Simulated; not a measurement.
## Charge state 0 of Se_P in GaP (F-43m)

Aim: the structure, spin and electronic states of Se_P in GaP (F-43m) with charge 0. The model is a cell of 54 host atoms with 1 P taken out and 1 Se put in.

Program: an electronic-structure code. Level of theory: plane-wave PAW DFT, r2SCAN and HSE06; relaxation and single points of a defect supercell. Results are calculated unless marked as measured.

## 1. The starting structure

The cell holds 54 atoms: 27 Ga, 26 P and 1 Se. Its edges and angles: a = 11.565 Å, b = 11.565 Å, c = 11.565 Å, α = 60.0°, β = 60.0°, γ = 60.0°. It derives from GaP (space group F-43m). Nearest the centre at fractional (0.583, 0.583, 0.250): Se26 at 0.00 Å, Ga33 at 2.36 Å, Ga45 at 2.36 Å, Ga49 at 2.36 Å, Ga51 at 2.36 Å, P8 at 3.85 Å, P20 at 3.85 Å, P10 at 3.85 Å.

As a file:

```xyz
54
Lattice="0.0000 8.1774 8.1774 8.1774 0.0000 8.1774 8.1774 8.1774 0.0000" Properties=species:S:1:pos:R:3 pbc="T T T"
Ga    0.0000    0.0000    0.0000
P     4.0887    4.0887    4.0887
Ga    2.7258    2.7258    0.0000
P     6.8145    6.8145    4.0887
Ga    5.4517    5.4517    0.0000
P     9.5404    9.5404    4.0887
Ga    2.7258    0.0000    2.7258
P     6.8145    4.0887    6.8145
Ga    5.4516    2.7258    2.7258
P     9.5403    6.8145    6.8145
Ga    8.1774    5.4517    2.7258
P    12.2662    9.5404    6.8145
Ga    5.4517    0.0000    5.4517
P     9.5404    4.0887    9.5404
Ga    8.1774    2.7258    5.4517
P    12.2662    6.8145    9.5404
Ga   10.9033    5.4517    5.4517
P    14.9920    9.5404    9.5404
Ga    0.0000    2.7258    2.7258
P     4.0887    6.8145    6.8145
Ga    2.7258    5.4516    2.7258
P     6.8145    9.5403    6.8145
Ga    5.4517    8.1774    2.7258
P     9.5404   12.2662    6.8145
Ga    2.7258    2.7258    5.4516
Se    6.8145    6.8145    9.5403
Ga    5.4516    5.4516    5.4516
P     9.5403    9.5403    9.5403
Ga    8.1774    8.1774    5.4516
P    12.2662   12.2662    9.5403
Ga    5.4517    2.7258    8.1774
P     9.5404    6.8145   12.2662
Ga    8.1774    5.4516    8.1774
P    12.2662    9.5403   12.2662
Ga   10.9033    8.1774    8.1774
P    14.9920   12.2662   12.2662
Ga    0.0000    5.4517    5.4517
P     4.0887    9.5404    9.5404
Ga    2.7258    8.1774    5.4517
P     6.8145   12.2662    9.5404
Ga    5.4517   10.9033    5.4517
P     9.5404   14.9920    9.5404
Ga    2.7258    5.4517    8.1774
P     6.8145    9.5404   12.2662
Ga    5.4516    8.1774    8.1774
P     9.5403   12.2662   12.2662
Ga    8.1774   10.9033    8.1774
P    12.2662   14.9920   12.2662
Ga    5.4517    5.4517   10.9033
P     9.5404    9.5404   14.9920
Ga    8.1774    8.1774   10.9033
P    12.2662   12.2662   14.9920
Ga   10.9033   10.9033   10.9033
P    14.9920   14.9920   14.9920
```

Screening for the image-charge correction: ε∞ = 10.68, ε0 = 12.72, computed on the host (DFPT, PBEsol).

The cell's shortest repeat is 11.6 Å.

Spin is on, and the cell's moment is fixed at 1 μB.

## 2. Geometry, r2SCAN

Random displacements of about 0.05 Å break the site symmetry at the start, so that the relaxation can reach a distorted minimum if there is one. Forces are taken on a 2×2×2 shifted mesh. The electron count is odd, so at least one spin is unpaired; this run locks the moment at 1 μB.

Input file q0_M1.relax/input.yaml:

```yaml
crystal:
  lattice:
    - [0.0, 2.7258125, 2.7258125]
    - [2.7258125, 0.0, 2.7258125]
    - [2.7258125, 2.7258125, 0.0]
  atoms:
    - { symbol: Ga, position: [0.0, 0.0, 0.0] }
    - { symbol: P, position: [0.75, 0.75, 0.75] }
  supercell: [3, 3, 3]
  defects: [{ substitution: { at: 25, symbol: Se } }]
basis:
  ecutwfc: 500
  xc_grid: 2
hamiltonian:
  xc: r2scan
  pseudopotentials: { kind: paw, paw: { folder: soft_1 } }
kpoints:
  mp_grid: { grid: [2, 2, 2], shift: [0.5, 0.5, 0.5] }
magnetization:
  spin_polarized: true
  initial_magnetization: 1
  spin_locking: { lock_magnetization: hard }
scf:
  occupations: { method: fixed }
  max_iter: 60
output:
  forces: true
  charged_corrections:
    epsilon: 10.68
    static_epsilon: 12.72
    defect_position: [0.583333, 0.583333, 0.25]
relax:
  f_tol: 0.02
  max_steps: 60
  random_displacement: { amplitude: 0.05, seed: 154 }
checkpoint:
  write: "../q0_M1.relax.run"
  compress: false
  write_wavefunctions: true
  write_every: 100000
```

Run with:

```console
$ dft run input.yaml --threads 32 --pin off --max-ram 84787MiB --backend cuda --events-out ev --progress --plain --runs-dir out --max-vram 78GiB
```

Numbers of over 12 decimals in the logs are rounded to 6 here.

The program printed:

```text
[... repeated set-up lines and file paths are left out, and long positions are rounded to six places ...]
Warning: This run holds its total moment fixed (magnetization.spin_locking.lock_magnetization: hard) and mixes its density by anderson or broyden (scf.mixing.algorithm, typed or taken by auto). [...]
Engine: dft, aarch64-unknown-linux-gnu
Pseudopotentials: kind: paw
Pseudopotential: Ga, paw, valence charge 13, recommended cutoff 500 eV (meta_gga), soft_1/Ga.paw
Pseudopotential: P, paw, valence charge 5, recommended cutoff 500 eV (meta_gga), soft_1/P.paw
Pseudopotential: Se, paw, valence charge 16, recommended cutoff 500 eV (meta_gga), soft_1/Se.paw
Functional definition: r2SCAN
  parameter k0 = 0.174
  parameter k1 = 0.065
  parameter a1 = 4.9479
  exchange = r2scan_x(k0 = k0, k1 = k1, a1 = a1)
  correlation = r2scan_c
[...]
Crystal: 54 atoms, lattice volume = 1093.658 Å³
Basis set: ecut = 500 eV, 27725 PW (Γ), exchange–correlation on 180×180×180 points (8 copies of the dense FFT grid, shifted against one another)
Bands: 303, of which v1, the nominal top of the filled ones, is band 249 counted from 1 (248 counted from 0)
Symmetry: 1 space group operations
k-points: 4 of 8 (time reversal used)
Non-local potential: Ga, projectors of the file, l = 0: 2, l = 1: 2, l = 2: 3, l = 3: 1
Non-local potential: P, projectors of the file, l = 0: 2, l = 1: 2, l = 2: 1
Non-local potential: Se, projectors of the file, l = 0: 2, l = 1: 2, l = 2: 3, l = 3: 1
PAW form: soft (Blöchl's): semilocal exchange-correlation on the pseudo side does not see the compensation charge
PAW frozen core: Ga, regenerated for the run's functional (the file was generated under x = pbe(κ = 0.804, μ = 0.219515), c = pbe(β = 0.066725))
PAW frozen core: P, regenerated for the run's functional (the file was generated under x = pbe(κ = 0.804, μ = 0.219515), c = pbe(β = 0.066725))
PAW frozen core: Se, regenerated for the run's functional (the file was generated under x = pbe(κ = 0.804, μ = 0.219515), c = pbe(β = 0.066725))
PAW one-centre angular grid: Ga, 590 points (default); XC on 160 Gauss nodes
PAW one-centre angular grid: P, 302 points (default); XC on 160 Gauss nodes
PAW one-centre angular grid: Se, 590 points (default); XC on 160 Gauss nodes
Initial density: superposition of atomic densities (chi_scale 0.1, normalization cell, long waves kept (reshape's long-wave potential 0.25 eV rms))
Starting moments: Σ|m| = 1 μB on 54 of 54 sites
Initial wavefunctions: pseudopotential atomic-orbital guess
[...]
Functional: x = r2scan, c = r2scan; τ floored in thin density (d = 2e-4 eV/Å³)
SCF iter   1: F=—  HF=-127584.784982 eV  |Δ(HF+E_count)|=         —  Δρ=2.66e-2 (↑2.53e-2 ↓2.66e-2)  dr2=3.82e1  dr2_τ=1.41e-1  dr2_m=2.08e-2  M=1.000 μB ∫|m|=1.008 μB  Hψ=8832
preconditioner: auto → Resta (q_TF=auto, 2.392 Å⁻¹)  ε∞=4.0  [insulator: Δε(μ)=0.012 eV  Ē_g=14.314 eV  n_scr=258 (ndim 8)  ℏωp=24.8 eV  f_vac=0.000  ε∞_Penn≈4.0]
spin=Collinear: Resta preconditioning applied to the charge; magnetization (m = ρ↑ − ρ↓) channel mixes plain (no charge-response kernel on spin).
SCF iter   2: F=—  HF=-127581.167668 eV  |Δ(HF+E_count)|=    3.62e0  Δρ=1.92e-2 (↑1.92e-2 ↓1.91e-2)  dr2=1.69e1  dr2_τ=1.55e-2  dr2_m=7.80e-4  M=1.000 μB ∫|m|=1.037 μB  Hψ=2865  κ⁻¹=1.0e0(r=1)
[...]
SCF iter  12: F=-127580.022480 eV  HF=-127580.022478 eV  |Δ(HF+E_count)|=   5.22e-6  Δρ=7.11e-6 (↑7.11e-6 ↓7.00e-6)  dr2=1.02e-6  dr2_τ=9.86e-9  dr2_m=1.17e-8  M=1.000 μB ∫|m|=1.063 μB  Hψ=6736
SCF 1 converged in 12 iterations: F = -127580.022480 eV  dr2 = 1.02e-6
  greatest PAW one-centre occupation: 1.000 electrons in one spin orbital (limit 2), on the Se atom at site 25 (counted from 0), in its partial waves of l = 2
relax step   1: F+E_penalty+E_count = -127580.02248031 eV  Δ(F+E_penalty+E_count) = +0.000e0 eV  max|allowed force component| = 1.476e0 eV/Å  Δτ_max = 0.0000 Å  (12 SCF iters, dr2 threshold 1.00e-5 eV, accepted)
[... the SCF cycles and remarks between the steps are left out from here to the last step ...]
relax step   2: F+E_penalty+E_count = -127581.04251151 eV  Δ(F+E_penalty+E_count) = -1.020e0 eV  max|allowed force component| = 4.193e-1 eV/Å  Δτ_max = 0.1253 Å  (8 SCF iters, dr2 threshold 1.00e-4 eV, accepted)
relax step   3: F+E_penalty+E_count = -127581.15505913 eV  Δ(F+E_penalty+E_count) = -1.125e-1 eV  max|allowed force component| = 6.072e-2 eV/Å  Δτ_max = 0.0554 Å  (8 SCF iters, dr2 threshold 1.10e-5 eV, accepted)
relax step   4: F+E_penalty+E_count = -127581.15580816 eV  Δ(F+E_penalty+E_count) = -7.490e-4 eV  max|allowed force component| = 5.182e-2 eV/Å  Δτ_max = 0.0143 Å  (8 SCF iters, accepted)
[...]
SCF 5 converged in 8 iterations: F = -127581.156392 eV  dr2 = 9.99e-9
relax step   5: F+E_penalty+E_count = -127581.15639220 eV  Δ(F+E_penalty+E_count) = -5.840e-4 eV  max|allowed force component| = 2.965e-3 eV/Å  Δτ_max = 0.0059 Å  (8 SCF iters, accepted)
[...]
NSCF: frozen V_eff on 4 k-points
the band table was solved once a step of the walk had ended and its energy, with any forces and stress, was formed, with the checks that follow a solve (11737 applications of the Hamiltonian). They found nothing against the state; [...]
[...]
iter 1 solved again at ethr=2.07e-12 eV; its pass at ethr=3.10e-3 eV (dr2=1.03e-8 eV) is discarded
SCF iter   1: F=—  HF=-127581.156392 eV  |Δ(HF+E_count)|=         —  Δρ=5.22e-7 (↑5.22e-7 ↓5.14e-7)  dr2=9.98e-9  dr2_τ=3.60e-11  dr2_m=3.27e-11  M=1.000 μB ∫|m|=1.048 μB  Hψ=8692
[...]
SCF iter   2: F=-127581.156392 eV  HF=-127581.156392 eV  |Δ(HF+E_count)|=   9.42e-9  Δρ=4.05e-7 (↑4.05e-7 ↓4.04e-7)  dr2=6.28e-9  dr2_τ=2.01e-11  dr2_m=1.94e-12  M=1.000 μB ∫|m|=1.048 μB  Hψ=4444
SCF 6 converged in 2 iterations: F = -127581.156392 eV  dr2 = 6.28e-9
[...]
NSCF: frozen V_eff on 4 k-points
the band table was solved once a step of the walk had ended and its energy, with any forces and stress, was formed, with the checks that follow a solve (8552 applications of the Hamiltonian). They found nothing against the state; [...]
SCF converged after 2 iterations
Stability not checked: this state was not tested for a lower state beside it, because the mixer in use, unlike msr1, does not test its closes by its own steps (another_mixer; see scf.mixing.algorithm and scf.lower_state_search)
Magnetization: 1.0000 μB (249.0000 up, 248.0000 down)
Absolute magnetization: 1.0402 μB (∫|ρ↑−ρ↓|, with the PAW one-centre terms)
Spin contamination: 0.0005 ħ² per cell (⟨S²⟩ above its minimum at these occupations)
Per-site moments (μB) at R_I (Å): [(0.00369869, 0.972371), (0.00304714, 0.971929), (0.00829909, 0.971823), [... 6 left out ...]
Free energy (F): -127581.156392 eV
Harris-Foulkes:  -127581.156392 eV  (|F-HF|=1.03e-8)
Internal energy: -127581.156392 eV  (E = F + TS)
E sigma→0 (E₀):  -127581.156392 eV
Fermi energy:    8.909084 (↑ 8.913777, ↓ 6.783982) eV
--- Per-component energies (eV) ---
  E_band       = -2221.675091
  E_kinetic    = 4907.213036
  E_local      = -48241.755485  (includes V_loc(G=0)·N_el)
  E_nonlocal   = -1980.537262
  E_hartree    = 29053.054632
  E_xc         = -3408.397270
  E_vxc        = -3357.802070  (∫ρ·V_xc dr)
  E_paw        = -71047.616935  (= ΣΔE_a)
  E_vpaw       = -11816.106042  (= ΣTr[D̂ρ^β])
  E_aug_tail   = 0.000831  (compensation charges beyond the density's cutoff)
  E_vtau       = 161.202672  (kinetic-family band-sum trace: ∫τ·v_τ [+ j·A + Jᵃ·Aᵃ] dr)
  E_ewald      = -36841.358517
  E_core_change = -21.759422  (= ΣΔE_core)
  E_smearing   = -0.000000  (= −TS)
  E_closure    = 0.000000  (closes the sum)
  Σ components = -127581.156392   (vs F -127581.156392, Δ=0.00e0)
--- Forces (eV/Å), atoms counted from 1 ---
  atom   1  Ga     0.00131949    -0.00040127    -0.00032820
  atom   2  P     -0.00029436     0.00027209    -0.00114813
  [... 4 atoms left out ...]
  [... 48 more lines of this table ...]
  max |Σ_I F_I| component: 2.61e-4 eV/Å
--- Band table (eV; the first three rows and the last of 8) ---
  k-point 0 ↑: bands = ["-41.7730", "-41.7730", "-41.7728", "-41.7679", "-41.7678", "-8.4997", "-8.2672", "-8.2671", "-8.2635", "-8.2435", [... rest cut ...]
  k-point 1 ↑: bands = ["-41.7730", "-41.7730", "-41.7728", "-41.7679", "-41.7678", "-8.4998", "-8.2674", "-8.2670", "-8.2635", "-8.2423", [... rest cut ...]
--- Relaxed structure (5 steps of the walk, 5 accepted, 0 SCFs on fresh bases) ---
  F+E_penalty+E_count = -127581.15639220 eV   max|allowed force component| = 2.965e-3 eV/Å
  atoms:
    - { symbol: Ga, position: [-2.2073364302643313e-5, 0.000435, -9.374573472339609e-5] }
    - { symbol: P, position: [0.249925, 0.250402, 0.249599] }
    [... 4 atoms left out ...]
  [... 48 more lines of this table ...]
```

Run time: 15 s. Hardware: 1 × NVIDIA GB200 with 32 threads of Arm Neoverse V2, shared host; peak memory 5.1 GiB.

Relaxation path:

```tsv
step	energy less that of the first step (eV)	largest force component (eV/Å)
1	0.0000	1.4756
2	-1.0200	0.4193
3	-1.1326	0.0607
4	-1.1333	0.0518
5	-1.1339	0.0030
```

The atoms that moved most (Å, from the sites as typed, ahead of the random displacement, the mean shift of all atoms taken out):

```tsv
atom	dx	dy	dz	length
Ga51	0.098	0.098	0.097	0.169
Ga33	0.097	-0.087	-0.087	0.157
Ga49	-0.087	-0.087	0.097	0.156
Ga45	-0.087	0.097	-0.087	0.156
P44	-0.014	0.010	0.010	0.021
P28	0.010	0.010	-0.014	0.021
P32	0.010	-0.014	0.010	0.020
P8	-0.014	-0.010	-0.010	0.020
```

The largest force component ends at 0.0030 eV/Å, within the tolerance of 0.02 eV/Å. The energy fell by 1.13 eV, counted from the randomly displaced start.

Neighbours of Se26 at the end:

```tsv
atom	distance (Å)
Ga45	2.518
Ga33	2.519
Ga49	2.519
Ga51	2.525
P28	3.866
P32	3.866
P44	3.866
P10	3.869
P14	3.869
P22	3.869
P38	3.870
P36	3.870
P48	3.870
P20	3.873
P30	3.873
P8	3.873
```

## 3. Levels and charges at this geometry

This run also reports how far each state near the gap is spread, and the spin density at the nuclei.

Input file q0_M1.semi/input.yaml:

```yaml
crystal:
  checkpoint: "../q0_M1.relax.run"
  host: checkpoint
basis:
  ecutwfc: 500
  xc_grid: 2
hamiltonian:
  xc: r2scan
  pseudopotentials: { kind: paw, paw: { folder: soft_1 } }
kpoints:
  mp_grid: { grid: [2, 2, 2], shift: [0.5, 0.5, 0.5] }
magnetization:
  spin_polarized: true
  initial_magnetization: 1
  spin_locking: { lock_magnetization: hard }
scf:
  occupations: { method: fixed }
  max_iter: 60
output:
  forces: true
  charged_corrections:
    epsilon: 10.68
    static_epsilon: 12.72
    defect_position: [0.583333, 0.583333, 0.25]
  eigenvalues: true
  eigenstates: { localisation: true }
  efg: {}
checkpoint:
  read: "../q0_M1.relax.run"
  write: "../q0_M1.semi.run"
  compress: false
  write_wavefunctions: false
  write_every: 100000
```

The program printed:

```text
[...]
crystal.checkpoint: the structure is that of <dir>, a `relax` run, at its step 5: its result, under r2scan at a charge of 0 e; 54 atoms read, 0 with a starting moment; crystal.structure_sha256 for this input is
[...]
device memory: the entry about to start is reckoned to put 25.1 GiB on a device that reports 166.3 GiB free (of which the cap on the GPU budget leaves the run 78.0 GiB)
GPU FFT provider: cuFFT
GPU libraries: cuBLAS 13.8.1, cuFFT 12.4.0, cuSOLVER 12.3.2
GPU matrix products: emulated (plane waves: as basis.precision tells), large ones in fixed point in workspaces of 1.00 GiB
Crystal: 54 atoms, lattice volume = 1093.658 Å³
Basis set: ecut = 500 eV, 27725 PW (Γ), exchange–correlation on 180×180×180 points (8 copies of the dense FFT grid, shifted against one another)
Bands: 303, of which v1, the nominal top of the filled ones, is band 249 counted from 1 (248 counted from 0)
Symmetry: 1 space group operations
[...]
k-points: 4 of 8 (time reversal used)
[...]
Stability of the state it starts from, as read at its close in the collinear treatment: not read, because the mixer in use, unlike msr1, does not test its closes by its own steps (another_mixer); its run was given moments
Starting moments: Σ|m| = 1 μB on 54 of 54 sites; this step starts from the density that it was given
[...]
GPU buffer pool allocated for 729000 grid points (all kernels)
GPU transforms: local potential and band sums: pruned to the plane-wave sphere, on 90×90×90
[...]
SCF iter   1: F=—  HF=-127581.156392 eV  |Δ(HF+E_count)|=         —  Δρ=4.06e-7 (↑4.06e-7 ↓4.04e-7)  dr2=6.27e-9  dr2_τ=2.02e-11  dr2_m=1.98e-12  M=1.000 μB ∫|m|=1.048 μB  Hψ=5988
[...]
SCF iter   2: F=-127581.156392 eV  HF=-127581.156392 eV  |Δ(HF+E_count)|=   5.14e-9  Δρ=3.22e-7 (↑3.22e-7 ↓3.21e-7)  dr2=3.98e-9  dr2_τ=1.21e-11  dr2_m=1.62e-13  M=1.000 μB ∫|m|=1.048 μB  Hψ=4444
SCF 1 converged in 2 iterations: F = -127581.156392 eV  dr2 = 3.98e-9
[...]
this state was not tested for a lower state beside it, because the mixer in use, unlike msr1, does not test its closes by its own steps (another_mixer; see scf.mixing.algorithm and scf.lower_state_search)
SCF converged after 2 iterations
Magnetization: 1.0000 μB (249.0000 up, 248.0000 down)
Absolute magnetization: 1.0402 μB (∫|ρ↑−ρ↓|, with the PAW one-centre terms)
[...]
Per-site moments (μB) at R_I (Å): [(0.00369869, 0.972371), (0.00304714, 0.971929), (0.00829911, 0.971823), [... 6 left out ...]
Free energy (F): -127581.156392 eV
[...]
Internal energy: -127581.156392 eV  (E = F + TS)
E sigma→0 (E₀):  -127581.156392 eV
Fermi energy:    8.909083 (↑ 8.913776, ↓ 6.783982) eV
[...]
--- Forces (eV/Å), atoms counted from 1 ---
  atom   1  Ga     0.00131914    -0.00040065    -0.00033014
  atom   2  P     -0.00029447     0.00027176    -0.00114859
  [... 4 atoms left out ...]
  [... 48 more lines of this table ...]
  max |Σ_I F_I| component: 2.46e-4 eV/Å
--- PAW observables at the nuclei: V_zz in 10²¹ V/m², potentials from the cell's mean, atoms counted from 1 ---
  [...]
--- Band table (eV; the first three rows and the last of 8) ---
[...]
```

It took 7.9 s on 1 × NVIDIA GB200 with 32 threads; peak memory 3.2 GiB; 1.8 min of CPU time.

States next to the filling edge at the first k-point, on the run's own zero (eigenstates.tsv). The participation number counts the atoms that a state is spread over, of 54; bands count from 0.

```tsv
spin	band	energy (eV)	occupation	participation	largest share on	share
down	242	5.983	1.00	40.0	P38	0.04
down	243	6.045	1.00	44.3	P52	0.04
down	244	6.217	1.00	44.6	P52	0.03
down	245	6.217	1.00	44.6	P52	0.03
down	246	6.784	1.00	41.7	P18	0.03
down	247	6.784	1.00	41.7	P46	0.03
down	248	8.904	0.00	31.3	Ga45	0.06
down	249	9.067	0.00	48.0	Ga25	0.03
down	250	9.112	0.00	53.4	Ga49	0.02
down	251	9.112	0.00	53.4	Ga45	0.02
down	252	9.278	0.00	39.3	Se26	0.06
up	243	6.031	1.00	44.0	P52	0.04
up	244	6.208	1.00	44.6	P52	0.03
up	245	6.208	1.00	44.6	P52	0.03
up	246	6.775	1.00	41.7	P18	0.03
up	247	6.776	1.00	41.7	P46	0.03
up	248	8.819	1.00	28.3	Ga45	0.07
up	249	9.032	0.00	47.8	P6	0.03
up	250	9.079	0.00	53.3	Ga49	0.02
up	251	9.079	0.00	53.3	Ga45	0.03
up	252	9.228	0.00	40.8	Se26	0.05
up	253	9.379	0.00	44.5	Ga51	0.05
```

The largest moments in the atoms' spheres: Se26 0.01, Ga49 0.01, Ga45 0.01, Ga33 0.01, Ga51 0.01, Ga41 0.01 μB.

(Part 1 of 2 ends here.)

[Logs are printed without paths, hosts, clocks, repeated set-up lines and the standing remarks that a program may print on its own settings, such as how far it seeks lower states.]

[Hosts, paths, dates, database ids (printed as entryN), source tags and the programs' standing remarks are cut or masked in the printed files.]

[A defect's name tells the site on which it was built; relaxed atoms can leave that site.]

[For some hosts the program warned that the k-mesh of the response run may be too coarse for force constants and the static dielectric constant; such warnings are not shown here.]
